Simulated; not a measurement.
# CuRh2O4: which magnetic order is lowest, part 2 of 3

A self-consistent run ends on one state, which hangs on the start. Several orders of CuRh2O4 are therefore started and their energies compared.

Plane-wave spin-polarised DFT; first run at PBE with U = 6 eV on Cu d and U = 2 eV on Rh d; each input names its own settings.

So far, largest site moment (μB): step 2 (order 1, typed as ferro ++++++) 0.436; step 3 (run 2 (antiferro +−++−−)) 0.453.

## 4. Start 3: antiferro +−+−+−

Level of this step: PBE with U = 6 eV on Cu d and U = 2 eV on Rh d; plane-wave spin-polarised DFT, collinear, default PAW files, self-consistent single point.

The density is converged from the given moments; the state reached depends on that start.

To compare like with like, the orbital state of the lowest run so far is carried over.

input.yaml

```yaml
crystal:
  lattice:
    - [-3.0878, 3.0878, 3.9503]
    - [3.0878, -3.0878, 3.9503]
    - [3.0878, 3.0878, -3.9503]
  atoms:
    - { symbol: Cu, position: [0.0, 0.0, 0.0], spin: 1.0 }
    - { symbol: Cu, position: [0.75, 0.25, 0.5], spin: -1.0 }
    - { symbol: Rh, position: [0.875, 0.625, 0.25], spin: 1.0 }
    - { symbol: Rh, position: [0.375, 0.625, 0.25], spin: -1.0 }
    - { symbol: Rh, position: [0.375, 0.625, 0.75], spin: 1.0 }
    - { symbol: Rh, position: [0.375, 0.125, 0.75], spin: -1.0 }
    - { symbol: O, position: [0.5856, 0.3663, 0.2193] }
    - { symbol: O, position: [0.1163, 0.397, 0.2807] }
    - { symbol: O, position: [0.147, 0.3663, 0.7807] }
    - { symbol: O, position: [0.1163, 0.8356, 0.7193] }
    - { symbol: O, position: [0.1644, 0.8837, 0.2807] }
    - { symbol: O, position: [0.6337, 0.4144, 0.7807] }
    - { symbol: O, position: [0.603, 0.8837, 0.7193] }
    - { symbol: O, position: [0.6337, 0.853, 0.2193] }
magnetization:
  spin_polarized: true
kpoints:
  mp_grid: { grid: [6, 6, 6] }
hamiltonian:
  xc: pbe
  hubbard:
    occupation_matrices:
      a0_more:
        matrix:
          - [0.9946, 0.0, 0.0, 0.0, 0.0]
          - [0.0, 0.9904, 0.0, 0.0, 0.0]
          - [0.0, 0.0, 0.9904, 0.0, 0.0]
          - [0.0, 0.0, 0.0, 0.9898, 0.0]
          - [0.0, 0.0, 0.0, 0.0, 0.9943]
      a0_less:
        matrix:
          - [0.9938, 0.0, 0.0, 0.0, 0.0]
          - [0.0, 0.9884, 0.0, 0.0, 0.0]
          - [0.0, 0.0, 0.9884, 0.0, 0.0]
          - [0.0, 0.0, 0.0, 0.5719, 0.0]
          - [0.0, 0.0, 0.0, 0.0, 0.994]
      a1_more:
        matrix:
          - [0.9946, 0.0, 0.0, 0.0, 0.0]
          - [0.0, 0.9904, 0.0, 0.0, 0.0]
          - [0.0, 0.0, 0.9904, 0.0, 0.0]
          - [0.0, 0.0, 0.0, 0.9898, 0.0]
          - [0.0, 0.0, 0.0, 0.0, 0.9943]
      a1_less:
        matrix:
          - [0.9938, 0.0, 0.0, 0.0, 0.0]
          - [0.0, 0.9884, 0.0, 0.0, 0.0]
          - [0.0, 0.0, 0.9884, 0.0, 0.0]
          - [0.0, 0.0, 0.0, 0.5719, 0.0]
          - [0.0, 0.0, 0.0, 0.0, 0.994]
      a2_more:
        matrix:
          - [0.4361, 0.0, 0.0674, -0.0185, 0.0]
          - [0.0, 0.9875, 0.0, 0.0, -0.0472]
          - [0.0674, 0.0, 0.9776, 0.0065, 0.0]
          - [-0.0185, 0.0, 0.0065, 0.9869, 0.0]
          - [0.0, -0.0472, 0.0, 0.0, 0.4238]
      a2_less:
        matrix:
          - [0.4345, 0.0, 0.046, -0.0167, 0.0]
          - [0.0, 0.9556, 0.0, 0.0, -0.0598]
          - [0.046, 0.0, 0.9403, 0.0048, 0.0]
          - [-0.0167, 0.0, 0.0048, 0.9734, 0.0]
          - [0.0, -0.0598, 0.0, 0.0, 0.4269]
      a3_more:
        matrix:
          - [0.4361, -0.0674, 0.0, 0.0185, 0.0]
          - [-0.0674, 0.9776, 0.0, 0.0065, 0.0]
          - [0.0, 0.0, 0.9875, 0.0, 0.0472]
          - [0.0185, 0.0065, 0.0, 0.9869, 0.0]
          - [0.0, 0.0, 0.0472, 0.0, 0.4238]
      a3_less:
        matrix:
          - [0.4345, -0.046, 0.0, 0.0167, 0.0]
          - [-0.046, 0.9403, 0.0, 0.0048, 0.0]
          - [0.0, 0.0, 0.9556, 0.0, 0.0598]
          - [0.0167, 0.0048, 0.0, 0.9734, 0.0]
          - [0.0, 0.0, 0.0598, 0.0, 0.4269]
      a4_more:
        matrix:
          - [0.4361, 0.0, -0.0674, -0.0185, 0.0]
          - [0.0, 0.9875, 0.0, 0.0, 0.0472]
          - [-0.0674, 0.0, 0.9776, -0.0065, 0.0]
          - [-0.0185, 0.0, -0.0065, 0.9869, 0.0]
          - [0.0, 0.0472, 0.0, 0.0, 0.4238]
      a4_less:
        matrix:
          - [0.4345, 0.0, -0.046, -0.0167, 0.0]
          - [0.0, 0.9556, 0.0, 0.0, 0.0598]
          - [-0.046, 0.0, 0.9403, -0.0048, 0.0]
          - [-0.0167, 0.0, -0.0048, 0.9734, 0.0]
          - [0.0, 0.0598, 0.0, 0.0, 0.4269]
      a5_more:
        matrix:
          - [0.4361, 0.0674, 0.0, 0.0185, 0.0]
          - [0.0674, 0.9776, 0.0, -0.0065, 0.0]
          - [0.0, 0.0, 0.9875, 0.0, -0.0472]
          - [0.0185, -0.0065, 0.0, 0.9869, 0.0]
          - [0.0, 0.0, -0.0472, 0.0, 0.4238]
      a5_less:
        matrix:
          - [0.4345, 0.046, 0.0, 0.0167, 0.0]
          - [0.046, 0.9403, 0.0, -0.0048, 0.0]
          - [0.0, 0.0, 0.9556, 0.0, -0.0598]
          - [0.0167, -0.0048, 0.0, 0.9734, 0.0]
          - [0.0, 0.0, -0.0598, 0.0, 0.4269]
    sites:
      - { site: 0, l: d, u_eff: 6.0, starting_ns: [{ spin: up, occupation_matrix: a0_more }, { spin: down, occupation_matrix: a0_less }] }
      - { site: 1, l: d, u_eff: 6.0, starting_ns: [{ spin: up, occupation_matrix: a1_less }, { spin: down, occupation_matrix: a1_more }] }
      - { site: 2, l: d, u_eff: 2.0, starting_ns: [{ spin: up, occupation_matrix: a2_more }, { spin: down, occupation_matrix: a2_less }] }
      - { site: 3, l: d, u_eff: 2.0, starting_ns: [{ spin: up, occupation_matrix: a3_less }, { spin: down, occupation_matrix: a3_more }] }
      - { site: 4, l: d, u_eff: 2.0, starting_ns: [{ spin: up, occupation_matrix: a4_more }, { spin: down, occupation_matrix: a4_less }] }
      - { site: 5, l: d, u_eff: 2.0, starting_ns: [{ spin: up, occupation_matrix: a5_less }, { spin: down, occupation_matrix: a5_more }] }
scf:
  occupations: { method: fermi_dirac, width: 0.1 }
  lower_state_search: "off"
checkpoint:
  write: ground.run
  compress: false
  write_wavefunctions: false
  write_every: 100000
```

Launch:

```
> dft run input.yaml --threads 4 --pin off --max-ram 15360MiB --backend cpu --events-out ev --progress --plain --runs-dir out
```

Numbers of over 12 decimals in the logs are rounded to 6 here.

The program printed:

```text
[...]
Crystal: 14 atoms, lattice volume = 150.657 Å³
Basis set: ecut = 420 eV, 2941 PW (Γ)
Bands: 96, of which v1, the nominal top of the filled ones, is band 77 counted from 1 (76 counted from 0)
Symmetry: 4 space group operations
[...]
k-points: 46 of 216 (time reversal used)
[...]
Starting moments: Σ|m| = 6 μB on 6 of 14 sites
[...]
Free energy (F): -43383.794339 eV
[...]
Internal energy: -43383.659474 eV  (E = F + TS)
E sigma→0 (E₀):  -43383.726907 eV
Entropy (-TS):   -0.134865 eV (-9.633 meV/atom)
Fermi energy:    12.775180 eV
[...]
--- Specified on-site occupations, and those of the state reported ---
  electrons in the specified blocks: 49.1624 specified, 49.1343 found
[...]
and 4 further, of a largest change up to 0.0212
Occupation matrices written to <dir>
[key lines of the parts left out:]
SCF converged after 26 iterations
Magnetization: 0.0000 μB (77.0000 up, 77.0000 down)
```

The job ended after 98 s (4 threads of Arm Neoverse V1, shared host; peak memory 1.4 GiB; 6.5 min of CPU time).

Site moment by atom:

```csv
atom,site moment (μB)
Cu1,0.453
Cu2,-0.453
Rh3,0.000
Rh4,0.000
Rh5,0.000
Rh6,0.000
O7,-0.043
O8,0.043
O9,-0.043
O10,0.043
O11,0.043
O12,-0.043
O13,0.043
O14,-0.043
```

The run ends antiferromagnetic, with moments up to 0.453 μB; some typed moments fell under 0.15 μB, 2.08 meV an atom above the first run in free energy.

## 5. Start 4: ferri +++−−−

To compare like with like, the orbital state of the lowest run so far is carried over.

Edit input.yaml of step 4 so:

```diff
@@ -7,6 +7,6 @@
     - { symbol: Cu, position: [0.0, 0.0, 0.0], spin: 1.0 }
-    - { symbol: Cu, position: [0.75, 0.25, 0.5], spin: -1.0 }
+    - { symbol: Cu, position: [0.75, 0.25, 0.5], spin: 1.0 }
     - { symbol: Rh, position: [0.875, 0.625, 0.25], spin: 1.0 }
     - { symbol: Rh, position: [0.375, 0.625, 0.25], spin: -1.0 }
-    - { symbol: Rh, position: [0.375, 0.625, 0.75], spin: 1.0 }
+    - { symbol: Rh, position: [0.375, 0.625, 0.75], spin: -1.0 }
     - { symbol: Rh, position: [0.375, 0.125, 0.75], spin: -1.0 }
@@ -114,6 +114,6 @@
       - { site: 0, l: d, u_eff: 6.0, starting_ns: [{ spin: up, occupation_matrix: a0_more }, { spin: down, occupation_matrix: a0_less }] }
-      - { site: 1, l: d, u_eff: 6.0, starting_ns: [{ spin: up, occupation_matrix: a1_less }, { spin: down, occupation_matrix: a1_more }] }
+      - { site: 1, l: d, u_eff: 6.0, starting_ns: [{ spin: up, occupation_matrix: a1_more }, { spin: down, occupation_matrix: a1_less }] }
       - { site: 2, l: d, u_eff: 2.0, starting_ns: [{ spin: up, occupation_matrix: a2_more }, { spin: down, occupation_matrix: a2_less }] }
       - { site: 3, l: d, u_eff: 2.0, starting_ns: [{ spin: up, occupation_matrix: a3_less }, { spin: down, occupation_matrix: a3_more }] }
-      - { site: 4, l: d, u_eff: 2.0, starting_ns: [{ spin: up, occupation_matrix: a4_more }, { spin: down, occupation_matrix: a4_less }] }
+      - { site: 4, l: d, u_eff: 2.0, starting_ns: [{ spin: up, occupation_matrix: a4_less }, { spin: down, occupation_matrix: a4_more }] }
       - { site: 5, l: d, u_eff: 2.0, starting_ns: [{ spin: up, occupation_matrix: a5_less }, { spin: down, occupation_matrix: a5_more }] }
```

The program printed:

```text
[...]
Crystal: 14 atoms, lattice volume = 150.657 Å³
Basis set: ecut = 420 eV, 2941 PW (Γ)
Bands: 96, of which v1, the nominal top of the filled ones, is band 77 counted from 1 (76 counted from 0)
Symmetry: 4 space group operations
[...]
k-points: 68 of 216
[...]
Starting moments: Σ|m| = 6 μB on 6 of 14 sites
[...]
Free energy (F): -43383.823472 eV
[...]
Internal energy: -43383.699005 eV  (E = F + TS)
E sigma→0 (E₀):  -43383.761238 eV
Entropy (-TS):   -0.124467 eV (-8.891 meV/atom)
Fermi energy:    12.743769 eV
[...]
--- Specified on-site occupations, and those of the state reported ---
  electrons in the specified blocks: 49.1624 specified, 49.1618 found
[...]
and 4 further, of a largest change up to 0.0000
Occupation matrices written to <dir>
[key lines of the parts left out:]
SCF converged after 22 iterations
Magnetization: 1.8111 μB (77.9055 up, 76.0945 down)
```

The job ended after 72 s (4 threads; peak memory 1.8 GiB; 4.7 min of CPU time).

The run ends ferromagnetic, with moments up to 0.436 μB; some typed moments fell under 0.15 μB.

## 6. Start 5: ferri +++−+−

To compare like with like, the orbital state of the lowest run so far is carried over.

Edit input.yaml of step 5 so:

```diff
@@ -10,3 +10,3 @@
     - { symbol: Rh, position: [0.375, 0.625, 0.25], spin: -1.0 }
-    - { symbol: Rh, position: [0.375, 0.625, 0.75], spin: -1.0 }
+    - { symbol: Rh, position: [0.375, 0.625, 0.75], spin: 1.0 }
     - { symbol: Rh, position: [0.375, 0.125, 0.75], spin: -1.0 }
@@ -69,3 +69,3 @@
           - [-0.0167, 0.0, 0.0048, 0.9734, 0.0]
-          - [0.0, -0.0598, 0.0, 0.0, 0.4269]
+          - [0.0, -0.0598, 0.0, 0.0, 0.4268]
       a3_more:
@@ -83,3 +83,3 @@
           - [0.0167, 0.0048, 0.0, 0.9734, 0.0]
-          - [0.0, 0.0, 0.0598, 0.0, 0.4269]
+          - [0.0, 0.0, 0.0598, 0.0, 0.4268]
       a4_more:
@@ -97,3 +97,3 @@
           - [-0.0167, 0.0, -0.0048, 0.9734, 0.0]
-          - [0.0, 0.0598, 0.0, 0.0, 0.4269]
+          - [0.0, 0.0598, 0.0, 0.0, 0.4268]
       a5_more:
@@ -111,3 +111,3 @@
           - [0.0167, -0.0048, 0.0, 0.9734, 0.0]
-          - [0.0, 0.0, -0.0598, 0.0, 0.4269]
+          - [0.0, 0.0, -0.0598, 0.0, 0.4268]
     sites:
@@ -117,3 +117,3 @@
       - { site: 3, l: d, u_eff: 2.0, starting_ns: [{ spin: up, occupation_matrix: a3_less }, { spin: down, occupation_matrix: a3_more }] }
-      - { site: 4, l: d, u_eff: 2.0, starting_ns: [{ spin: up, occupation_matrix: a4_less }, { spin: down, occupation_matrix: a4_more }] }
+      - { site: 4, l: d, u_eff: 2.0, starting_ns: [{ spin: up, occupation_matrix: a4_more }, { spin: down, occupation_matrix: a4_less }] }
       - { site: 5, l: d, u_eff: 2.0, starting_ns: [{ spin: up, occupation_matrix: a5_less }, { spin: down, occupation_matrix: a5_more }] }
```

The program printed:

```text
[...]
Crystal: 14 atoms, lattice volume = 150.657 Å³
Basis set: ecut = 420 eV, 2941 PW (Γ)
Bands: 96, of which v1, the nominal top of the filled ones, is band 77 counted from 1 (76 counted from 0)
Symmetry: 8 space group operations
[...]
k-points: 46 of 216
[...]
Starting moments: Σ|m| = 6 μB on 6 of 14 sites
[...]
Free energy (F): -43383.823472 eV
[...]
Internal energy: -43383.699006 eV  (E = F + TS)
E sigma→0 (E₀):  -43383.761239 eV
Entropy (-TS):   -0.124466 eV (-8.890 meV/atom)
Fermi energy:    12.743779 eV
[...]
--- Specified on-site occupations, and those of the state reported ---
  electrons in the specified blocks: 49.1620 specified, 49.1618 found
[...]
and 4 further, of a largest change up to 0.0000
Occupation matrices written to <dir>
[key lines of the parts left out:]
SCF converged after 21 iterations
Magnetization: 1.8111 μB (77.9055 up, 76.0945 down)
```

It took 46 s on 4 threads; peak memory 1.4 GiB.

The run ends ferromagnetic, with moments up to 0.436 μB; some typed moments fell under 0.15 μB.

## 7. Order 6, typed as ferri +++−−−

An open shell under U can end in several orbital states, so this order is run again from the occupation matrices of the lowest run so far.

Edit input.yaml of step 6 so:

```diff
@@ -10,3 +10,3 @@
     - { symbol: Rh, position: [0.375, 0.625, 0.25], spin: -1.0 }
-    - { symbol: Rh, position: [0.375, 0.625, 0.75], spin: 1.0 }
+    - { symbol: Rh, position: [0.375, 0.625, 0.75], spin: -1.0 }
     - { symbol: Rh, position: [0.375, 0.125, 0.75], spin: -1.0 }
@@ -117,3 +117,3 @@
       - { site: 3, l: d, u_eff: 2.0, starting_ns: [{ spin: up, occupation_matrix: a3_less }, { spin: down, occupation_matrix: a3_more }] }
-      - { site: 4, l: d, u_eff: 2.0, starting_ns: [{ spin: up, occupation_matrix: a4_more }, { spin: down, occupation_matrix: a4_less }] }
+      - { site: 4, l: d, u_eff: 2.0, starting_ns: [{ spin: up, occupation_matrix: a4_less }, { spin: down, occupation_matrix: a4_more }] }
       - { site: 5, l: d, u_eff: 2.0, starting_ns: [{ spin: up, occupation_matrix: a5_less }, { spin: down, occupation_matrix: a5_more }] }
```

The program printed:

```text
[...]
Crystal: 14 atoms, lattice volume = 150.657 Å³
Basis set: ecut = 420 eV, 2941 PW (Γ)
Bands: 96, of which v1, the nominal top of the filled ones, is band 77 counted from 1 (76 counted from 0)
Symmetry: 4 space group operations
[...]
k-points: 68 of 216
[...]
Starting moments: Σ|m| = 6 μB on 6 of 14 sites
[...]
Free energy (F): -43383.823472 eV
[...]
Internal energy: -43383.699005 eV  (E = F + TS)
E sigma→0 (E₀):  -43383.761238 eV
Entropy (-TS):   -0.124467 eV (-8.891 meV/atom)
Fermi energy:    12.743769 eV
[...]
--- Specified on-site occupations, and those of the state reported ---
  electrons in the specified blocks: 49.1620 specified, 49.1618 found
[...]
and 4 further, of a largest change up to 0.0000
Occupation matrices written to <dir>
[key lines of the parts left out:]
SCF converged after 22 iterations
Magnetization: 1.8111 μB (77.9055 up, 76.0945 down)
```

The job ended after 72 s (4 threads; peak memory 1.8 GiB).

The run ends ferromagnetic, with moments up to 0.436 μB; some typed moments fell under 0.15 μB.

It ends on the same state as the earlier run of this order.

## 8. Start 7: ferro ++++++

The same order again, its shells started from the orbital state of the lowest run.

Edit input.yaml of step 7 so:

```diff
@@ -9,5 +9,5 @@
     - { symbol: Rh, position: [0.875, 0.625, 0.25], spin: 1.0 }
-    - { symbol: Rh, position: [0.375, 0.625, 0.25], spin: -1.0 }
-    - { symbol: Rh, position: [0.375, 0.625, 0.75], spin: -1.0 }
-    - { symbol: Rh, position: [0.375, 0.125, 0.75], spin: -1.0 }
+    - { symbol: Rh, position: [0.375, 0.625, 0.25], spin: 1.0 }
+    - { symbol: Rh, position: [0.375, 0.625, 0.75], spin: 1.0 }
+    - { symbol: Rh, position: [0.375, 0.125, 0.75], spin: 1.0 }
     - { symbol: O, position: [0.5856, 0.3663, 0.2193] }
@@ -116,5 +116,5 @@
       - { site: 2, l: d, u_eff: 2.0, starting_ns: [{ spin: up, occupation_matrix: a2_more }, { spin: down, occupation_matrix: a2_less }] }
-      - { site: 3, l: d, u_eff: 2.0, starting_ns: [{ spin: up, occupation_matrix: a3_less }, { spin: down, occupation_matrix: a3_more }] }
-      - { site: 4, l: d, u_eff: 2.0, starting_ns: [{ spin: up, occupation_matrix: a4_less }, { spin: down, occupation_matrix: a4_more }] }
-      - { site: 5, l: d, u_eff: 2.0, starting_ns: [{ spin: up, occupation_matrix: a5_less }, { spin: down, occupation_matrix: a5_more }] }
+      - { site: 3, l: d, u_eff: 2.0, starting_ns: [{ spin: up, occupation_matrix: a3_more }, { spin: down, occupation_matrix: a3_less }] }
+      - { site: 4, l: d, u_eff: 2.0, starting_ns: [{ spin: up, occupation_matrix: a4_more }, { spin: down, occupation_matrix: a4_less }] }
+      - { site: 5, l: d, u_eff: 2.0, starting_ns: [{ spin: up, occupation_matrix: a5_more }, { spin: down, occupation_matrix: a5_less }] }
 scf:
```

The program printed:

```text
[...]
Crystal: 14 atoms, lattice volume = 150.657 Å³
Basis set: ecut = 420 eV, 2941 PW (Γ)
Bands: 96, of which v1, the nominal top of the filled ones, is band 77 counted from 1 (76 counted from 0)
Symmetry: 16 space group operations
[...]
k-points: 30 of 216
[...]
Starting moments: Σ|m| = 6 μB on 6 of 14 sites
[...]
Free energy (F): -43383.823472 eV
[...]
Internal energy: -43383.699008 eV  (E = F + TS)
E sigma→0 (E₀):  -43383.761240 eV
Entropy (-TS):   -0.124464 eV (-8.890 meV/atom)
Fermi energy:    12.743786 eV
[...]
--- Specified on-site occupations, and those of the state reported ---
  electrons in the specified blocks: 49.1620 specified, 49.1618 found
[...]
and 4 further, of a largest change up to 0.0000
Occupation matrices written to <dir>
[key lines of the parts left out:]
SCF converged after 20 iterations
Magnetization: 1.8111 μB (77.9055 up, 76.0945 down)
```

Run time: 32 s. Hardware: 4 threads; peak memory 1.2 GiB.

The run ends ferromagnetic, with moments up to 0.436 μB; some typed moments fell under 0.15 μB.

It ends on the same state as the earlier run of this order.

## 9. Start 8: antiferro +−+−+−

The same order again, its shells started from the orbital state of the lowest run.

Edit input.yaml of step 8 so:

```diff
@@ -7,7 +7,7 @@
     - { symbol: Cu, position: [0.0, 0.0, 0.0], spin: 1.0 }
-    - { symbol: Cu, position: [0.75, 0.25, 0.5], spin: 1.0 }
+    - { symbol: Cu, position: [0.75, 0.25, 0.5], spin: -1.0 }
     - { symbol: Rh, position: [0.875, 0.625, 0.25], spin: 1.0 }
-    - { symbol: Rh, position: [0.375, 0.625, 0.25], spin: 1.0 }
+    - { symbol: Rh, position: [0.375, 0.625, 0.25], spin: -1.0 }
     - { symbol: Rh, position: [0.375, 0.625, 0.75], spin: 1.0 }
-    - { symbol: Rh, position: [0.375, 0.125, 0.75], spin: 1.0 }
+    - { symbol: Rh, position: [0.375, 0.125, 0.75], spin: -1.0 }
     - { symbol: O, position: [0.5856, 0.3663, 0.2193] }
@@ -114,7 +114,7 @@
       - { site: 0, l: d, u_eff: 6.0, starting_ns: [{ spin: up, occupation_matrix: a0_more }, { spin: down, occupation_matrix: a0_less }] }
-      - { site: 1, l: d, u_eff: 6.0, starting_ns: [{ spin: up, occupation_matrix: a1_more }, { spin: down, occupation_matrix: a1_less }] }
+      - { site: 1, l: d, u_eff: 6.0, starting_ns: [{ spin: up, occupation_matrix: a1_less }, { spin: down, occupation_matrix: a1_more }] }
       - { site: 2, l: d, u_eff: 2.0, starting_ns: [{ spin: up, occupation_matrix: a2_more }, { spin: down, occupation_matrix: a2_less }] }
-      - { site: 3, l: d, u_eff: 2.0, starting_ns: [{ spin: up, occupation_matrix: a3_more }, { spin: down, occupation_matrix: a3_less }] }
+      - { site: 3, l: d, u_eff: 2.0, starting_ns: [{ spin: up, occupation_matrix: a3_less }, { spin: down, occupation_matrix: a3_more }] }
       - { site: 4, l: d, u_eff: 2.0, starting_ns: [{ spin: up, occupation_matrix: a4_more }, { spin: down, occupation_matrix: a4_less }] }
-      - { site: 5, l: d, u_eff: 2.0, starting_ns: [{ spin: up, occupation_matrix: a5_more }, { spin: down, occupation_matrix: a5_less }] }
+      - { site: 5, l: d, u_eff: 2.0, starting_ns: [{ spin: up, occupation_matrix: a5_less }, { spin: down, occupation_matrix: a5_more }] }
 scf:
```

The program printed:

```text
[...]
Crystal: 14 atoms, lattice volume = 150.657 Å³
Basis set: ecut = 420 eV, 2941 PW (Γ)
Bands: 96, of which v1, the nominal top of the filled ones, is band 77 counted from 1 (76 counted from 0)
Symmetry: 4 space group operations
[...]
k-points: 46 of 216 (time reversal used)
[...]
Starting moments: Σ|m| = 6 μB on 6 of 14 sites
[...]
Free energy (F): -43383.794339 eV
[...]
Internal energy: -43383.659474 eV  (E = F + TS)
E sigma→0 (E₀):  -43383.726907 eV
Entropy (-TS):   -0.134865 eV (-9.633 meV/atom)
Fermi energy:    12.775180 eV
[...]
--- Specified on-site occupations, and those of the state reported ---
  electrons in the specified blocks: 49.1620 specified, 49.1343 found
[...]
and 4 further, of a largest change up to 0.0212
Occupation matrices written to <dir>
[key lines of the parts left out:]
SCF converged after 26 iterations
Magnetization: 0.0000 μB (77.0000 up, 77.0000 down)
```

Elapsed: 97 s, on 4 threads; peak memory 1.4 GiB.

The run ends antiferromagnetic, with moments up to 0.453 μB; some typed moments fell under 0.15 μB, 2.08 meV an atom above the first run in free energy.

It ends on the same state as the earlier run of this order.

(Continued in part 3 of 3.)

[Logs and program files are shortened in this print: banners, set-up blocks, solver, clock and traceback lines can be left out without a mark of their own.]

[Logs are printed without paths, hosts, clocks, repeated set-up lines and the standing remarks that a program may print on its own settings, such as how far it seeks lower states.]

[Hosts, paths, dates, database ids (printed as entryN), source tags and the programs' standing remarks are cut or masked in the printed files.]

[Where a cell is said to come from a database of computed structures, the database is the Materials Project.]
